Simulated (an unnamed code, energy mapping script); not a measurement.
**Spin model of EuS in the rock-salt structure from collinear orders**

Aim: the exchange couplings of EuS in the rock-salt structure from the energies of a few collinear orders, and the ordering temperature that they give.

Main program and level: unnamed code; PBE with U = 6.6 eV on Eu f, ortho-atomic projectors; plane waves, U on orthogonalised atomic orbitals unless named otherwise, collinear spin, no spin–orbit coupling.

**Measured values to reproduce.**

For EuS, rock salt (NaCl type) (spark plasma sintered compact, 1200 C), “The Influence of Yb Doping and Sintering Conditions on the Magnetocaloric and Mechanical Properties of EuS” (2022, pmc:9457925) gives, by powder X-ray diffraction: lattice constant a (cubic lattice constant, sintered at 1200 C (unit not printed …) 5.9691 Å [Sintered polycrystal; unit not printed; table column headed sulfurization condition …].

For EuS, NaCl-type (B1) (quoted from earlier work), “Crystal-field mediated electronic transitions of EuS up to 35 GPa” (2022, pmc:8786971) quotes earlier work: ordering temperature (Curie temperature) 16.2 K [Literature value quoted in the introduction; the same 16.2 K is also printed for EuSe and …].

Most raw output is cut from this account.

## 1. Set-up

It takes space group Fm-3m (No. 225, cubic). The conventional cell has a = 6.008 Å, b = 6.008 Å, c = 6.008 Å, α = 90.00°, β = 90.00°, γ = 90.00°. Nearest to Eu lie 6 S at 3.00 Å. S has 6 Eu at 3.00 Å nearest. rocksalt prototype, lattice guessed from radii. Farther neighbours and most contacts between anions are not listed.

This cell was built for the study (rocksalt prototype, lattice guessed from radii), not taken from an experiment; the compound need not form in this structure.

The cell was relaxed beforehand in the unnamed code under PBE with U = 6.9 eV on Eu f, ortho-atomic projectors, from parallel moments.

A Hubbard U penalises fractional filling of the shell. It raises the cost of virtual hops to the neighbours, so couplings that rest on such hops usually weaken.

## 2. A first run with parallel moments

One run in the crystal's own cell, under PBEsol with U = 6.6 eV on Eu f, ortho-atomic projectors, shows which elements keep a moment. Transition or f elements with 0.3 μB or more enter the spin model; moments induced on other atoms do not.

Contents of input.yaml:

```yaml
crystal:
  lattice:
    - [0.0, 3.004001738, 3.004001738]
    - [3.004001738, 0.0, 3.004001738]
    - [3.004001738, 3.004001738, 0.0]
  atoms:
    - { symbol: Eu, position: [0.0, 0.0, 0.0], spin: 7.0 }
    - { symbol: S, position: [0.5, 0.5, 0.5] }
magnetization:
  spin_polarized: true
kpoints:
  mp_grid: { grid: [7, 7, 7] }
hamiltonian:
  xc: pbesol
  hubbard:
    sites: [{ species: Eu, l: f, u_eff: 6.6 }]
    projectors: ortho-atomic
scf:
  occupations: { method: fermi_dirac, width: 0.05 }
output:
  eigenvalues: true
```

Launch:

```console
$ dft run input.yaml --threads 4 --pin off --max-ram 8192MiB --backend cpu --events-out ev --progress --plain --runs-dir out
```

It took 2.5 s on 4 threads of Arm Neoverse V1, shared host; peak memory 0.36 GiB; 7.7 s of CPU time.

Spin moment in the sphere by atom:

```csv
atom,spin moment in the sphere (μB)
Eu1,6.88
S2,-0.07
```

The run ends ferromagnetic; Eu carries the moments.

## 3. Seed run in the crystal's own cell

A corrected shell can settle in several orbital fillings. One parallel run, with an occupation width a fifth wider than the orders use, therefore is to supply the occupation matrices. All orders start from them.

input.yaml, as its differences from that of step 2:

```diff
@@ -13,3 +13,3 @@
 hamiltonian:
-  xc: pbesol
+  xc: pbe
   hubbard:
@@ -18,3 +18,3 @@
 scf:
-  occupations: { method: fermi_dirac, width: 0.05 }
+  occupations: { method: fermi_dirac, width: 0.036 }
 output:
```

Wall time 2.6 s (4 threads); peak memory 0.36 GiB; 8.2 s of CPU time.

Read from the output:

```yaml
final_state: ferromagnetic
electrons_in_the_corrected_shells: 6.972 e
largest_moment: 6.887 μB
```

## 4. Order 1: parallel, cell A of 4 atoms

Each cell gets its own parallel run on the same mesh, so that most of the mesh error cancels in the differences.

Contents of input.yaml:

```yaml
crystal:
  lattice:
    - [0.0, -3.004001738, -3.004001738]
    - [0.0, 3.004001738, -3.004001738]
    - [6.008003476, 0.0, 0.0]
  atoms:
    - { symbol: Eu, position: [0.5, 0.5, 0.5], spin: 7.0 }
    - { symbol: Eu, position: [0.0, 0.0, 0.0], spin: 7.0 }
    - { symbol: S, position: [0.5, 0.5, 0.0] }
    - { symbol: S, position: [0.0, 0.0, 0.5] }
magnetization:
  spin_polarized: true
kpoints:
  mp_grid: { grid: [6, 6, 5] }
hamiltonian:
  xc: pbe
  hubbard:
    sites:
      - { species: Eu, l: f, u_eff: 6.6 }
      - { site: 0, l: f, u_eff: 6.6, starting_ns: [{ spin: up, occupation_matrix: eu1_major }, { spin: down, occupation_matrix: eu1_minor }] }
      - { site: 1, l: f, u_eff: 6.6, starting_ns: [{ spin: up, occupation_matrix: eu1_major }, { spin: down, occupation_matrix: eu1_minor }] }
    projectors: ortho-atomic
    occupation_matrices:
      eu1_major:
        matrix:
          - [0.993, 0.0, 0.0, 0.0, 0.0, 0.0, 0.0]
          - [0.0, 0.995, 0.0, 0.0, 0.0, 0.001, 0.0]
          - [0.0, 0.0, 0.995, 0.0, 0.0, 0.0, -0.001]
          - [0.0, 0.0, 0.0, 0.996, 0.0, 0.0, 0.0]
          - [0.0, 0.0, 0.0, 0.0, 0.996, 0.0, 0.0]
          - [0.0, 0.001, 0.0, 0.0, 0.0, 0.994, 0.0]
          - [0.0, 0.0, -0.001, 0.0, 0.0, 0.0, 0.994]
      eu1_minor:
        matrix:
          - [0.003, 0.0, 0.0, 0.0, 0.0, 0.0, 0.0]
          - [0.0, 0.002, 0.0, 0.0, 0.0, -0.001, 0.0]
          - [0.0, 0.0, 0.002, 0.0, 0.0, 0.0, 0.001]
          - [0.0, 0.0, 0.0, 0.001, 0.0, 0.0, 0.0]
          - [0.0, 0.0, 0.0, 0.0, 0.001, 0.0, 0.0]
          - [0.0, -0.001, 0.0, 0.0, 0.0, 0.002, 0.0]
          - [0.0, 0.0, 0.001, 0.0, 0.0, 0.0, 0.002]
scf:
  occupations: { method: fermi_dirac, width: 0.03 }
output:
  eigenvalues: true
  write_density: true
  write_potential: true
  elf: true
  volumetric_format: npy
```

Elapsed: 10 s, on 4 threads; peak memory 0.6 GiB.

Spin moment in the sphere by atom:

```csv
atom,spin moment in the sphere (μB)
Eu1,6.89
Eu2,6.89
S3,-0.06
S4,-0.06
```

The run ends ferromagnetic.

Spin density in the ac plane of the conventional cell at fractional y = 0.000, with atoms of Eu and S within 0.2 Å of it.

Ten even steps from '0' (0 e/Å³) to '9' (15 e/Å³), each cell a mean:
```
72000000000000005
10000000000000000
00000000000000000
00000000000000000
00000000000000000
00000000000000000
00000000100000000
00000002640000000
00000003961000000
00000001320000000
00000000000000000
00000000000000000
00000000000000000
00000000000000000
00000000000000000
31000000000000002
93000000000000017
```
Columns run along a (6.0 Å), rows up along c (6.0 Å), edges of the conventional cell, whose origin can differ from the input's. Atoms in or near the plane, at fractional coordinates: Eu at (0.50, 0.50), Eu at (0.00, 0.00), S at (0.00, 0.50), S at (0.50, 0.00).

ELF in the ac plane of the conventional cell at fractional y = 0.000, with atoms of Eu and S within 0.2 Å of it. It is the smooth field of the valence electrons, not physical close to the nuclei.

Ten even steps from '_' (0.05) to '@' (0.85), each cell a mean:
```
--##%%--::##@@##::==@@@@==..**%%++
%%%%**....##@@@@%%@@@@%%==__--##%%
**++::__..++%%@@@@@@@@##::__..--**
....______::--==++====--..______..
====--..______......______..::====
@@@@%%++..__::++**++--____--##%%@@
%%@@@@##....**%%%%%%##--__==@@@@@@
::##@@##::--%%%%--++%%++..++@@@@==
__**@@%%::--%%**..--%%**..++@@%%::
**%%@@##..::##%%####%%++..==@@@@##
@@@@@@**..__==##%%%%**::__--%%@@@@
%%##**--______::----..____::++####
::::..______..::::::....____....::
--::______--**########++..____..--
%%##==__..**@@@@@@@@@@%%--__::**%%
##%%##::::##@@%%**##@@@@==..++%%##
__**%%--::##@@**__::@@@@==..**%%--
```
Columns run along a (6.0 Å), rows up along c (6.0 Å), edges of the conventional cell, whose origin can differ from the input's. Atoms in or near the plane, at fractional coordinates: Eu at (0.50, 0.50), Eu at (0.00, 0.00), S at (0.00, 0.50), S at (0.50, 0.00).

## 5. Run 2 (compensated +−; cell A, 4 atoms)

This order reverses 8 of the 12 neighbours at 4.25 Å, 0 of the 6 neighbours at 6.01 Å and 16 of the 24 neighbours at 7.36 Å, counted for an average magnetic atom.

input.yaml, as its differences from that of step 4:

```diff
@@ -7,3 +7,3 @@
     - { symbol: Eu, position: [0.5, 0.5, 0.5], spin: 7.0 }
-    - { symbol: Eu, position: [0.0, 0.0, 0.0], spin: 7.0 }
+    - { symbol: Eu, position: [0.0, 0.0, 0.0], spin: -7.0 }
     - { symbol: S, position: [0.5, 0.5, 0.0] }
@@ -20,3 +20,3 @@
       - { site: 0, l: f, u_eff: 6.6, starting_ns: [{ spin: up, occupation_matrix: eu1_major }, { spin: down, occupation_matrix: eu1_minor }] }
-      - { site: 1, l: f, u_eff: 6.6, starting_ns: [{ spin: up, occupation_matrix: eu1_major }, { spin: down, occupation_matrix: eu1_minor }] }
+      - { site: 1, l: f, u_eff: 6.6, starting_ns: [{ spin: up, occupation_matrix: eu1_minor }, { spin: down, occupation_matrix: eu1_major }] }
     projectors: ortho-atomic
```

Elapsed: 8.6 s, on 4 threads; peak memory 0.63 GiB.

Spin moment in the sphere by atom:

```csv
atom,spin moment in the sphere (μB)
Eu1,6.88
Eu2,-6.88
S3,0.02
S4,-0.02
```

The run ends antiferromagnetic, 5.28 meV a magnetic atom above the parallel order of its cell.

Spin density in the ac plane of the conventional cell at fractional y = 0.000, with atoms of Eu and S within 0.2 Å of it.

Ten even steps from '0' (-14 e/Å³) to '9' (15 e/Å³), each cell a mean:
```
13444444444444442
44444444444444444
44444444444444444
44444444444444444
44444444444444444
44444444544444444
44444445555444444
44444456875444444
44444456985544444
44444455665444444
44444445554444444
44444444444444444
44444444444444444
44444444444444444
44444444444444444
34444444444444443
03444444444444441
```
Columns run along a (6.0 Å), rows up along c (6.0 Å), edges of the conventional cell, whose origin can differ from the input's. Atoms in or near the plane, at fractional coordinates: Eu at (0.50, 0.50), Eu at (0.00, 0.00), S at (0.00, 0.50), S at (0.50, 0.00).

ELF in the ac plane of the conventional cell at fractional y = 0.000, with atoms of Eu and S within 0.2 Å of it. It is the smooth field of the valence electrons, not physical close to the nuclei.

Ten even steps from '_' (0.05) to '@' (0.85), each cell a mean:
```
--##%%--::##@@##::==@@@@==..**%%++
%%%%**....##@@@@%%@@@@%%==__--##%%
**++::__..++%%@@@@@@@@##::__..--**
....______::--==++====--..______..
====--..______......______..::====
@@@@%%++..__::++**++--____--##%%@@
%%@@@@##....**%%%%%%##--__==@@@@@@
::##@@##::--%%%%--++%%++..++@@@@==
__**@@%%::--%%**..--%%**..++@@%%::
**%%@@##..::##%%####%%++..==@@@@##
@@@@@@**..__==##%%%%**::__--%%@@@@
%%##**--______::----..____::++####
::::..______..::::::....____....::
--::______--**########++..____..--
%%##==__..**@@@@@@@@@@%%--__::**%%
##%%##::::##@@%%**##@@@@==..++%%##
__**%%--::##@@**__::@@@@==..**%%--
```
Columns run along a (6.0 Å), rows up along c (6.0 Å), edges of the conventional cell, whose origin can differ from the input's. Atoms in or near the plane, at fractional coordinates: Eu at (0.50, 0.50), Eu at (0.00, 0.00), S at (0.00, 0.50), S at (0.50, 0.00).

## 6. Order 3: parallel, cell B of 4 atoms

A new cell needs its own zero of energy.

This run holds the same structure in another cell (c 6.008 → 7.358 Å, α 90.0 → 73.2°, β 90.0 → 73.2°, γ 90.0 → 60.0°).

input.yaml, as its differences from that of step 5:

```diff
@@ -3,9 +3,9 @@
     - [0.0, -3.004001738, -3.004001738]
-    - [0.0, 3.004001738, -3.004001738]
-    - [6.008003476, 0.0, 0.0]
+    - [-3.004001738, 0.0, -3.004001738]
+    - [3.004001738, 3.004001738, -6.008003476]
   atoms:
     - { symbol: Eu, position: [0.5, 0.5, 0.5], spin: 7.0 }
-    - { symbol: Eu, position: [0.0, 0.0, 0.0], spin: -7.0 }
-    - { symbol: S, position: [0.5, 0.5, 0.0] }
-    - { symbol: S, position: [0.0, 0.0, 0.5] }
+    - { symbol: Eu, position: [0.0, 0.0, 0.0], spin: 7.0 }
+    - { symbol: S, position: [0.75, 0.75, 0.75] }
+    - { symbol: S, position: [0.25, 0.25, 0.25] }
 magnetization:
@@ -13,3 +13,3 @@
 kpoints:
-  mp_grid: { grid: [6, 6, 5] }
+  mp_grid: { grid: [7, 7, 7] }
 hamiltonian:
@@ -20,3 +20,3 @@
       - { site: 0, l: f, u_eff: 6.6, starting_ns: [{ spin: up, occupation_matrix: eu1_major }, { spin: down, occupation_matrix: eu1_minor }] }
-      - { site: 1, l: f, u_eff: 6.6, starting_ns: [{ spin: up, occupation_matrix: eu1_minor }, { spin: down, occupation_matrix: eu1_major }] }
+      - { site: 1, l: f, u_eff: 6.6, starting_ns: [{ spin: up, occupation_matrix: eu1_major }, { spin: down, occupation_matrix: eu1_minor }] }
     projectors: ortho-atomic
@@ -45,5 +45 @@
   eigenvalues: true
-  write_density: true
-  write_potential: true
-  elf: true
-  volumetric_format: npy
```

Run time: 22 s. Hardware: 4 threads; peak memory 0.92 GiB.

The run ends ferromagnetic. For each magnetic atom its energy differs from the parallel run of the first cell by -0.21 meV, an error that one common reference would have brought in.

## 7. Compensated +− start in cell B (4 atoms)

This order reverses 6 of the 12 neighbours at 4.25 Å, 6 of the 6 neighbours at 6.01 Å and 12 of the 24 neighbours at 7.36 Å, counted for an average magnetic atom.

input.yaml, as its differences from that of step 6:

```diff
@@ -7,3 +7,3 @@
     - { symbol: Eu, position: [0.5, 0.5, 0.5], spin: 7.0 }
-    - { symbol: Eu, position: [0.0, 0.0, 0.0], spin: 7.0 }
+    - { symbol: Eu, position: [0.0, 0.0, 0.0], spin: -7.0 }
     - { symbol: S, position: [0.75, 0.75, 0.75] }
@@ -20,3 +20,3 @@
       - { site: 0, l: f, u_eff: 6.6, starting_ns: [{ spin: up, occupation_matrix: eu1_major }, { spin: down, occupation_matrix: eu1_minor }] }
-      - { site: 1, l: f, u_eff: 6.6, starting_ns: [{ spin: up, occupation_matrix: eu1_major }, { spin: down, occupation_matrix: eu1_minor }] }
+      - { site: 1, l: f, u_eff: 6.6, starting_ns: [{ spin: up, occupation_matrix: eu1_minor }, { spin: down, occupation_matrix: eu1_major }] }
     projectors: ortho-atomic
```

Wall time 11 s (4 threads); peak memory 0.91 GiB; 42 s of CPU time.

The run ends antiferromagnetic, 2.60 meV a magnetic atom above the parallel order of its cell.

## 8. Order 5: parallel, cell C of 6 atoms

input.yaml, as its differences from that of step 7:

```diff
@@ -3,9 +3,11 @@
     - [0.0, -3.004001738, -3.004001738]
-    - [-3.004001738, 0.0, -3.004001738]
-    - [3.004001738, 3.004001738, -6.008003476]
+    - [-6.008003476, 0.0, 0.0]
+    - [3.004001738, 6.008003476, -3.004001738]
   atoms:
-    - { symbol: Eu, position: [0.5, 0.5, 0.5], spin: 7.0 }
-    - { symbol: Eu, position: [0.0, 0.0, 0.0], spin: -7.0 }
-    - { symbol: S, position: [0.75, 0.75, 0.75] }
-    - { symbol: S, position: [0.25, 0.25, 0.25] }
+    - { symbol: Eu, position: [0.666666667, 0.666666667, 0.333333333], spin: 7.0 }
+    - { symbol: Eu, position: [0.333333333, 0.333333333, 0.666666667], spin: 7.0 }
+    - { symbol: Eu, position: [0.0, 0.0, 0.0], spin: 7.0 }
+    - { symbol: S, position: [0.666666667, 0.166666667, 0.333333333] }
+    - { symbol: S, position: [0.333333333, 0.833333333, 0.666666667] }
+    - { symbol: S, position: [0.0, 0.5, 0.0] }
 magnetization:
@@ -13,3 +15,3 @@
 kpoints:
-  mp_grid: { grid: [7, 7, 7] }
+  mp_grid: { grid: [6, 6, 6] }
 hamiltonian:
@@ -20,3 +22,4 @@
       - { site: 0, l: f, u_eff: 6.6, starting_ns: [{ spin: up, occupation_matrix: eu1_major }, { spin: down, occupation_matrix: eu1_minor }] }
-      - { site: 1, l: f, u_eff: 6.6, starting_ns: [{ spin: up, occupation_matrix: eu1_minor }, { spin: down, occupation_matrix: eu1_major }] }
+      - { site: 1, l: f, u_eff: 6.6, starting_ns: [{ spin: up, occupation_matrix: eu1_major }, { spin: down, occupation_matrix: eu1_minor }] }
+      - { site: 2, l: f, u_eff: 6.6, starting_ns: [{ spin: up, occupation_matrix: eu1_major }, { spin: down, occupation_matrix: eu1_minor }] }
     projectors: ortho-atomic
```

Wall time 45 s (4 threads); peak memory 1.3 GiB.

The run ends ferromagnetic. For each magnetic atom its energy differs from the parallel run of the first cell by -0.20 meV, an error that one common reference would have brought in.

## 9. Uncompensated ++− start in cell C (6 atoms)

This order reverses 6.67 of the 12 neighbours at 4.25 Å, 2.67 of the 6 neighbours at 6.01 Å and 8 of the 24 neighbours at 7.36 Å, counted for an average magnetic atom.

input.yaml, as its differences from that of step 8:

```diff
@@ -8,3 +8,3 @@
     - { symbol: Eu, position: [0.333333333, 0.333333333, 0.666666667], spin: 7.0 }
-    - { symbol: Eu, position: [0.0, 0.0, 0.0], spin: 7.0 }
+    - { symbol: Eu, position: [0.0, 0.0, 0.0], spin: -7.0 }
     - { symbol: S, position: [0.666666667, 0.166666667, 0.333333333] }
@@ -23,3 +23,3 @@
       - { site: 1, l: f, u_eff: 6.6, starting_ns: [{ spin: up, occupation_matrix: eu1_major }, { spin: down, occupation_matrix: eu1_minor }] }
-      - { site: 2, l: f, u_eff: 6.6, starting_ns: [{ spin: up, occupation_matrix: eu1_major }, { spin: down, occupation_matrix: eu1_minor }] }
+      - { site: 2, l: f, u_eff: 6.6, starting_ns: [{ spin: up, occupation_matrix: eu1_minor }, { spin: down, occupation_matrix: eu1_major }] }
     projectors: ortho-atomic
```

Wall time 40 s (4 threads); peak memory 1.3 GiB.

The run ends ferrimagnetic, 3.83 meV a magnetic atom above the parallel order of its cell.

## 10. Parallel start in cell D (6 atoms)

This run holds the same structure in another cell (b 6.008 → 4.248 Å, c 7.358 → 10.406 Å, α 114.1 → 90.0°, β 106.8 → 90.0°, γ 90.0 → 120.0°).

Contents of input.yaml:

```yaml
crystal:
  lattice:
    - [0.0, 3.004001738, 3.004001738]
    - [-3.004001738, 0.0, -3.004001738]
    - [-6.008003476, -6.008003476, 6.008003476]
  atoms:
    - { symbol: Eu, position: [0.0, 0.0, 0.0], spin: 7.0 }
    - { symbol: Eu, position: [0.333333333, 0.666666667, 0.666666667], spin: 7.0 }
    - { symbol: Eu, position: [0.666666667, 0.333333333, 0.333333333], spin: 7.0 }
    - { symbol: S, position: [0.666666667, 0.333333333, 0.833333333] }
    - { symbol: S, position: [0.0, 0.0, 0.5] }
    - { symbol: S, position: [0.333333333, 0.666666667, 0.166666667] }
magnetization:
  spin_polarized: true
kpoints:
  mp_grid: { grid: [7, 7, 3] }
hamiltonian:
  xc: pbe
  hubbard:
    sites:
      - { species: Eu, l: f, u_eff: 6.6 }
      - { site: 0, l: f, u_eff: 6.6, starting_ns: [{ spin: up, occupation_matrix: eu1_major }, { spin: down, occupation_matrix: eu1_minor }] }
      - { site: 1, l: f, u_eff: 6.6, starting_ns: [{ spin: up, occupation_matrix: eu1_major }, { spin: down, occupation_matrix: eu1_minor }] }
      - { site: 2, l: f, u_eff: 6.6, starting_ns: [{ spin: up, occupation_matrix: eu1_major }, { spin: down, occupation_matrix: eu1_minor }] }
    projectors: ortho-atomic
    occupation_matrices:
      eu1_major:
        matrix:
          - [0.993, 0.0, 0.0, 0.0, 0.0, 0.0, 0.0]
          - [0.0, 0.995, 0.0, 0.0, 0.0, 0.001, 0.0]
          - [0.0, 0.0, 0.995, 0.0, 0.0, 0.0, -0.001]
          - [0.0, 0.0, 0.0, 0.996, 0.0, 0.0, 0.0]
          - [0.0, 0.0, 0.0, 0.0, 0.996, 0.0, 0.0]
          - [0.0, 0.001, 0.0, 0.0, 0.0, 0.994, 0.0]
          - [0.0, 0.0, -0.001, 0.0, 0.0, 0.0, 0.994]
      eu1_minor:
        matrix:
          - [0.003, 0.0, 0.0, 0.0, 0.0, 0.0, 0.0]
          - [0.0, 0.002, 0.0, 0.0, 0.0, -0.001, 0.0]
          - [0.0, 0.0, 0.002, 0.0, 0.0, 0.0, 0.001]
          - [0.0, 0.0, 0.0, 0.001, 0.0, 0.0, 0.0]
          - [0.0, 0.0, 0.0, 0.0, 0.001, 0.0, 0.0]
          - [0.0, -0.001, 0.0, 0.0, 0.0, 0.002, 0.0]
          - [0.0, 0.0, 0.001, 0.0, 0.0, 0.0, 0.002]
scf:
  occupations: { method: fermi_dirac, width: 0.03 }
output:
  eigenvalues: true
```

Run time: 29 s. Hardware: 4 threads; peak memory 1 GiB.

The run ends ferromagnetic. For each magnetic atom its energy differs from the parallel run of the first cell by -0.24 meV, an error that one common reference would have brought in.

(Continued in part 2 of 2.)

[Logs and program files are shortened in this print: banners, set-up blocks, solver, clock and traceback lines can be left out without a mark of their own.]

[Logs are printed without paths, hosts, clocks, repeated set-up lines and the standing remarks that a program may print on its own settings, such as how far it seeks lower states.]

[Hosts, paths, dates, database ids (printed as entryN), source tags and the programs' standing remarks are cut or masked in the printed files.]

[Where a cell is said to come from a database of computed structures, the database is the Materials Project.]
